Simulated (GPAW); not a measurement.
Two runs on CuCl (R3m).

```cif
data_structure
_symmetry_space_group_name_H-M 'P 1'
_symmetry_Int_Tables_number 1
_cell_length_a 3.7837
_cell_length_b 3.7837
_cell_length_c 3.7837
_cell_angle_alpha 60.886
_cell_angle_beta 60.886
_cell_angle_gamma 60.886
_cell_volume 39.07
loop_
_atom_site_label
_atom_site_type_symbol
_atom_site_fract_x
_atom_site_fract_y
_atom_site_fract_z
_atom_site_occupancy
Cu1 Cu 0.98729 0.98729 0.98729 1
Cl2 Cl 0.24571 0.24571 0.24571 1
```

The cell and positions are those that the Materials Project relaxed with its own functionals (PBE, PBE+U or r2SCAN), kept fixed. This is not the form that CuCl usually takes at ambient conditions.

The first (GPAW, G0W0 on LDA, PAW, 4×4×4 mesh, 116 bands, screening to 120 eV, Godby-Needs plasmon pole) moved the gap on the mesh from 0.41 eV to 1.51 eV.

Q: What gap does the second give (GPAW, one-shot HSE06 on LDA, PAW, 4×4×4 mesh, static)?

2.82 eV, that is +1.30 eV from the first. A hybrid holds a fixed share of exchange, and no screening is computed.

The 4×4×4 mesh is coarse for this cell, which bears on the long-range parts of exchange and screening.

Wall times in the study that this comes from, which may hold more runs than are used here (GPAW, CuCl, 2 atoms, cutoff 600 eV), all on 4 MPI ranks of Arm Neoverse V2, shared host:

| run | level | k-mesh | bands | screening cutoff | frequencies | wall time |
| --- | --- | --- | --- | --- | --- | --- |
| SCF | LDA | 8×8×8 | – | – | – | 7.5 s |
| states at fixed density | LDA | 4×4×4 | 260 | – | – | 12 s |
| G0W0 | LDA | 4×4×4 | 116 | 120 eV | plasmon pole | 30 s |
| hybrid levels | HSE06 on LDA | 4×4×4 | – | – | – | 2.3 s |

Each time is that of one step. Some steps read the files of earlier runs, which need not all be listed here.

[Paths, hosts, dates, memory and timing lines, banners, echoed tables and standing remarks are left out of the program output.]

[Logs are printed without paths, hosts, clocks, repeated set-up lines and the standing remarks that a program may print on its own settings, such as how far it seeks lower states.]

[Runs of the session that timed out or met a known fault of the program may be left out.]

[Hosts, paths, dates, database ids (printed as entryN), source tags and the programs' standing remarks are cut or masked in the printed files.]
